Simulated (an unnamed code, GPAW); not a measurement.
**Energy-loss spectra of Li3SCl (model structure) at finite momentum**

What would EELS show for Li3SCl (model structure) at finite q? The structure is a model built here, which may or may not match a known phase. It was built so: All Br replaced by Cl and O replaced by S in the Pm-3m structure of Li3BrO. The cell is first relaxed with the unnamed code.

Main program and level: GPAW 26.7.0; DFT, PBE, plane-wave PAW (GPAW data sets), scalar-relativistic, RPA, finite momentum transfer.

This is a report of a sequence of runs, with most program output left out.

### 1. The structure

It takes space group Pm-3m (No. 221, cubic). Conventional cell: a = 4.190 Å, b = 4.190 Å, c = 4.190 Å, α = 90.00°, β = 90.00°, γ = 90.00°. Nearest to Cl lie 12 Li at 2.96 Å. Nearest to S lie 6 Li at 2.10 Å. Nearest to Li lie 2 S at 2.10 Å and 4 Cl at 2.96 Å and 8 Li at 2.96 Å. All Br replaced by Cl and O replaced by S in the Pm-3m structure of Li3BrO. Farther neighbours and most contacts between anions are not listed.

### 2. Relaxation

Spectra hang on bond lengths, so the cell is first brought to its minimum.

This step: DFT, PBE, plane-wave PAW, default files, scalar-relativistic, relaxation (unnamed code).

File input.yaml:

```yaml
crystal:
  lattice:
    - [4.19048842, 0.0, 0.0]
    - [0.0, 4.19048842, 0.0]
    - [0.0, 0.0, 4.19048842]
  atoms:
    - { symbol: Cl, position: [0.5, 0.5, 0.5] }
    - { symbol: S, position: [0.0, 0.0, 0.0] }
    - { symbol: Li, position: [0.0, 0.0, 0.5] }
    - { symbol: Li, position: [0.0, 0.5, 0.0] }
    - { symbol: Li, position: [0.5, 0.0, 0.0] }
kpoints:
  mp_grid: { grid: [5, 5, 5] }
scf:
  occupations: { method: fermi_dirac, width: 0.05 }
hamiltonian:
  xc: pbe
output:
  forces: true
  stress: true
relax:
  f_tol: 0.02
  max_steps: 50
  cell: {}
```

Run with:

```sh
dft run input.yaml --threads 1 --pin off --max-ram 4096MiB --backend cpu --events-out ev --progress --plain --runs-dir out
```

Elapsed: 6.2 s, on 1 thread of Arm Neoverse V2, shared host; peak memory 0.32 GiB.

Step by step:

```
step  energy less that of the first step (eV)  largest force component (eV/Å)  pressure (GPa)  volume (Å³)
   1                                   0.0000                          0.0000           13.50        73.59
   2                                  -0.5583                          0.0000            5.85        83.17
   3                                  -0.7571                          0.0000            1.45        92.34
   4                                  -0.7750                          0.0000            0.25        95.80
   5                                  -0.7756                          0.0000            0.00        96.61
  6*                                  -0.7782                          0.0000            0.06        96.61
   7                                  -0.7782                          0.0000            0.00        96.80
  8*                                  -0.7782                          0.0000            0.00        96.80
```

Relaxation steps marked * repeat the geometry before them on a plane-wave basis chosen anew for their cell, so energy and pressure can jump there.

Forces are held to the 48 operations that the run works with; a distortion that breaks them can't arise in this run.

| conventional cell, symmetrised | before | after | change |
| --- | --- | --- | --- |
| a (Å) | 4.190 | 4.591 | +9.6 % |
| b (Å) | 4.190 | 4.591 | +9.6 % |
| c (Å) | 4.190 | 4.591 | +9.6 % |
| volume (Å³/atom) | 14.72 | 19.36 | +31.5 % |

Final coordinates:

```cif
data_structure
_symmetry_space_group_name_H-M 'P 1'
_symmetry_Int_Tables_number 1
_cell_length_a 4.5915
_cell_length_b 4.5915
_cell_length_c 4.5915
_cell_angle_alpha 90.000
_cell_angle_beta 90.000
_cell_angle_gamma 90.000
_cell_volume 96.80
loop_
_atom_site_label
_atom_site_type_symbol
_atom_site_fract_x
_atom_site_fract_y
_atom_site_fract_z
_atom_site_occupancy
Cl1 Cl 0.50000 0.50000 0.50000 1
S2 S 0.00000 0.00000 0.00000 1
Li3 Li 0.00000 0.00000 0.50000 1
Li4 Li 0.00000 0.50000 0.00000 1
Li5 Li 0.50000 0.00000 0.00000 1
```

The relaxation ends with a pressure of 0.00 GPa.

### 3. Ground state

The self-consistent density comes first; it also tells whether there is a gap, which decides the occupations and the need for a Drude term.

This step: DFT, PBE, plane-wave PAW (GPAW data sets), scalar-relativistic, ground state (GPAW 26.7.0).

File gs.py:

```python
from ase import Atoms
from ase.dft.bandgap import bandgap
from gpaw import GPAW, PW, FermiDirac

atoms = Atoms(['Cl', 'S', 'Li', 'Li', 'Li'],
              cell=[[4.591485194600, 0.000000000000, 0.000000000000],
                    [0.000000000000, 4.591485194600, 0.000000000000],
                    [0.000000000000, 0.000000000000, 4.591485194600]],
              scaled_positions=[[0.500000000000, 0.500000000000, 0.500000000000],
                                [1.000000000000, 0.000000000000, 0.000000000000],
                                [0.000000000000, 0.000000000000, 0.500000000000],
                                [0.000000000000, 0.500000000000, 1.000000000000],
                                [0.500000000000, 0.000000000000, 1.000000000000]],
              pbc=[True, True, True])
atoms.calc = GPAW(mode=PW(500), xc='PBE', kpts={'size': (5, 5, 5), 'gamma': True},
                  occupations=FermiDirac(0.05), maxiter=150, txt='gs.txt')
print('energy (eV)', atoms.get_potential_energy())
print('Fermi level (eV)', atoms.calc.get_fermi_level())
print('valence electrons', atoms.calc.get_number_of_electrons())
print('gap (eV)', bandgap(atoms.calc, output=None)[0])
print('direct gap (eV)', bandgap(atoms.calc, direct=True, output=None)[0])
atoms.calc.write('gs.gpw')
```

Run with:

```sh
OMP_NUM_THREADS=1 python gs.py
```

Read-outs, printed or worked out from the files:

- energy: -18.43 eV
- Fermi energy: 1.641 eV
- gap on the k-mesh: 4.152 eV
- direct gap on the mesh: 4.454 eV
- electrons: 16

There is a gap, 4.15 eV on this mesh (points off the mesh can give less).

### 4. Bands for the response

At the fixed density, many empty bands are solved on the mesh of the response, since the spectrum sums over them.

This step: DFT, PBE, plane-wave PAW (GPAW data sets), scalar-relativistic, bands at fixed density (GPAW 26.7.0).

File nscf.py:

```python
from ase.dft.bandgap import bandgap
from gpaw import GPAW, FermiDirac

calc = GPAW('gs.gpw').fixed_density(kpts={'size': (7, 7, 7), 'gamma': True}, nbands=47, convergence={'bands': 41},
                                    occupations=FermiDirac(0.001), txt='nscf.txt')
print('gap (eV)', bandgap(calc, output=None)[0])
print('direct gap (eV)', bandgap(calc, direct=True, output=None)[0])
print('top band over the Fermi level (eV)', min(calc.get_eigenvalues(kpt=k)[40] for k in range(len(calc.get_ibz_k_points()))) - calc.get_fermi_level())
calc.write('full.gpw', mode='all')
```

Run with:

```sh
OMP_NUM_THREADS=1 python nscf.py
```

Read-outs, printed or worked out from the files:

| Quantity | Value |
| --- | --- |
| gap on the k-mesh | 4.134 eV |
| direct gap on the mesh | 4.343 eV |

### 5. Loss at finite momentum

The inverse dielectric function at finite momentum is what electrons and inelastic X-rays measure.

This step: DFT, PBE, plane-wave PAW (GPAW data sets), scalar-relativistic, RPA, finite momentum transfer (GPAW 26.7.0).

File eels.py:

```python
import numpy as np
from gpaw.response.df import DielectricFunction

df = DielectricFunction('full.gpw', frequencies={'type': 'nonlinear', 'domega0': 0.03, 'omega2': 8},
                        ecut=60,
                        eta=0.15,
                        nbands=41,
                        txt='df.txt')
for i, q_c in enumerate([[0.1428571429, 0.0000000000, 0.0000000000], [0.2857142857, 0.0000000000, 0.0000000000], [0.5714285714, 0.0000000000, 0.0000000000]]):
    df.get_eels_spectrum(xc='RPA', q_c=np.array(q_c), filename=f'eels_{i}.csv')
```

Run with:

```sh
OMP_NUM_THREADS=1 python eels.py
```

Read-outs, printed or worked out from the files:

| Item | Value |
| --- | --- |
| centre of weight of the strongest loss peak in the window | 15.25 eV |

The momentum lies along (1.00, 0.00, 0.00); shown as far as the bands summed reach, 23 eV. The loss function −Im 1/ε(q,E) by energy loss; read off at these points:

```
energy loss (eV)  q = 0.20 Å⁻¹  q = 0.39 Å⁻¹  q = 0.78 Å⁻¹
            0.00             0             0             0
            0.50        6.5e-4        6.1e-4        5.1e-4
            1.00       0.00132       0.00125       0.00104
            1.50       0.00206       0.00194       0.00160
            2.00       0.00291       0.00273       0.00224
            2.50       0.00394       0.00369       0.00298
            3.00       0.00532       0.00492       0.00390
            3.50       0.00745       0.00673       0.00512
            4.00        0.0122        0.0101       0.00697
            4.50        0.0348        0.0235        0.0105
            5.00        0.0710        0.0693        0.0250
            5.50         0.117         0.105        0.0791
            6.00         0.236         0.232         0.128
            6.50         0.173         0.195         0.145
            7.00         0.186         0.163         0.176
            7.50         0.215         0.199         0.167
            8.00         0.239         0.258         0.221
            8.50         0.296         0.287         0.248
            9.00         0.422         0.396         0.368
            9.50         0.539         0.494         0.510
           10.00         0.538         0.627         0.589
           10.50         0.483         0.539         0.683
           11.00         0.577         0.611         0.622
           11.40         0.756         0.680         0.642
           11.50         0.744         0.695         0.656
           12.00         0.616         0.601         0.560
           12.50         0.573         0.538         0.474
           13.00         0.784         0.666         0.566
           13.50         0.809         0.746         0.492
           14.00         0.906         0.830         0.671
           14.50          1.15          1.01         0.827
           14.68          1.22          1.01         0.861
           14.77          1.23          1.04         0.844
           15.00          1.12          1.09         0.772
           15.44          1.34          1.21         0.763
           15.50          1.40          1.20         0.736
           15.63          1.47          1.15         0.693
           16.00          1.13         0.922         0.577
           16.50         0.979         0.949         0.584
           17.00         0.817         0.775         0.604
           17.50         0.757         0.726         0.625
           18.00         0.712         0.703         0.639
           18.50         0.681         0.754         0.809
           19.00         0.777         0.851         0.842
           19.50         0.783         0.731         0.719
           20.00         0.953         0.977         0.933
           20.19         0.959          1.02         0.976
           20.31         0.973          1.01         0.990
           20.44         0.984          1.01         0.973
           20.50         0.979          1.01         0.950
           21.00         0.904         0.930         0.982
           21.50         0.844         0.900         0.885
           22.00         0.653         0.658         0.719
           22.50         0.625         0.612         0.697
```

The most distinct maxima of the loss function −Im 1/ε(q,E) (q = 0.20 Å⁻¹) lie at 11.40, 15.63 and 20.44 eV, the highest at 15.6 eV.

### 6. Summary of results

- centre of weight of the strongest loss peak in the window (loss at finite momentum, q = 0.20 per Å): 15.2 eV

At q = 0.20 Å⁻¹ the loss function has distinct maxima near 11.4 eV, 14.7 eV, 15.6 eV and 20.4 eV. Heights and fine structure depend on the k-mesh and the broadening typed. The window ends at 23 eV, and stronger loss can lie above it. Excitons are missing, and the PBE gap shifts the onset of loss.

[Machine, clock and banner lines and Python warnings are left out of the logs.]

[Logs are printed without paths, hosts, clocks, repeated set-up lines and the standing remarks that a program may print on its own settings, such as how far it seeks lower states.]

[Hosts, paths, dates, database ids (printed as entryN), source tags and the programs' standing remarks are cut or masked in the printed files.]
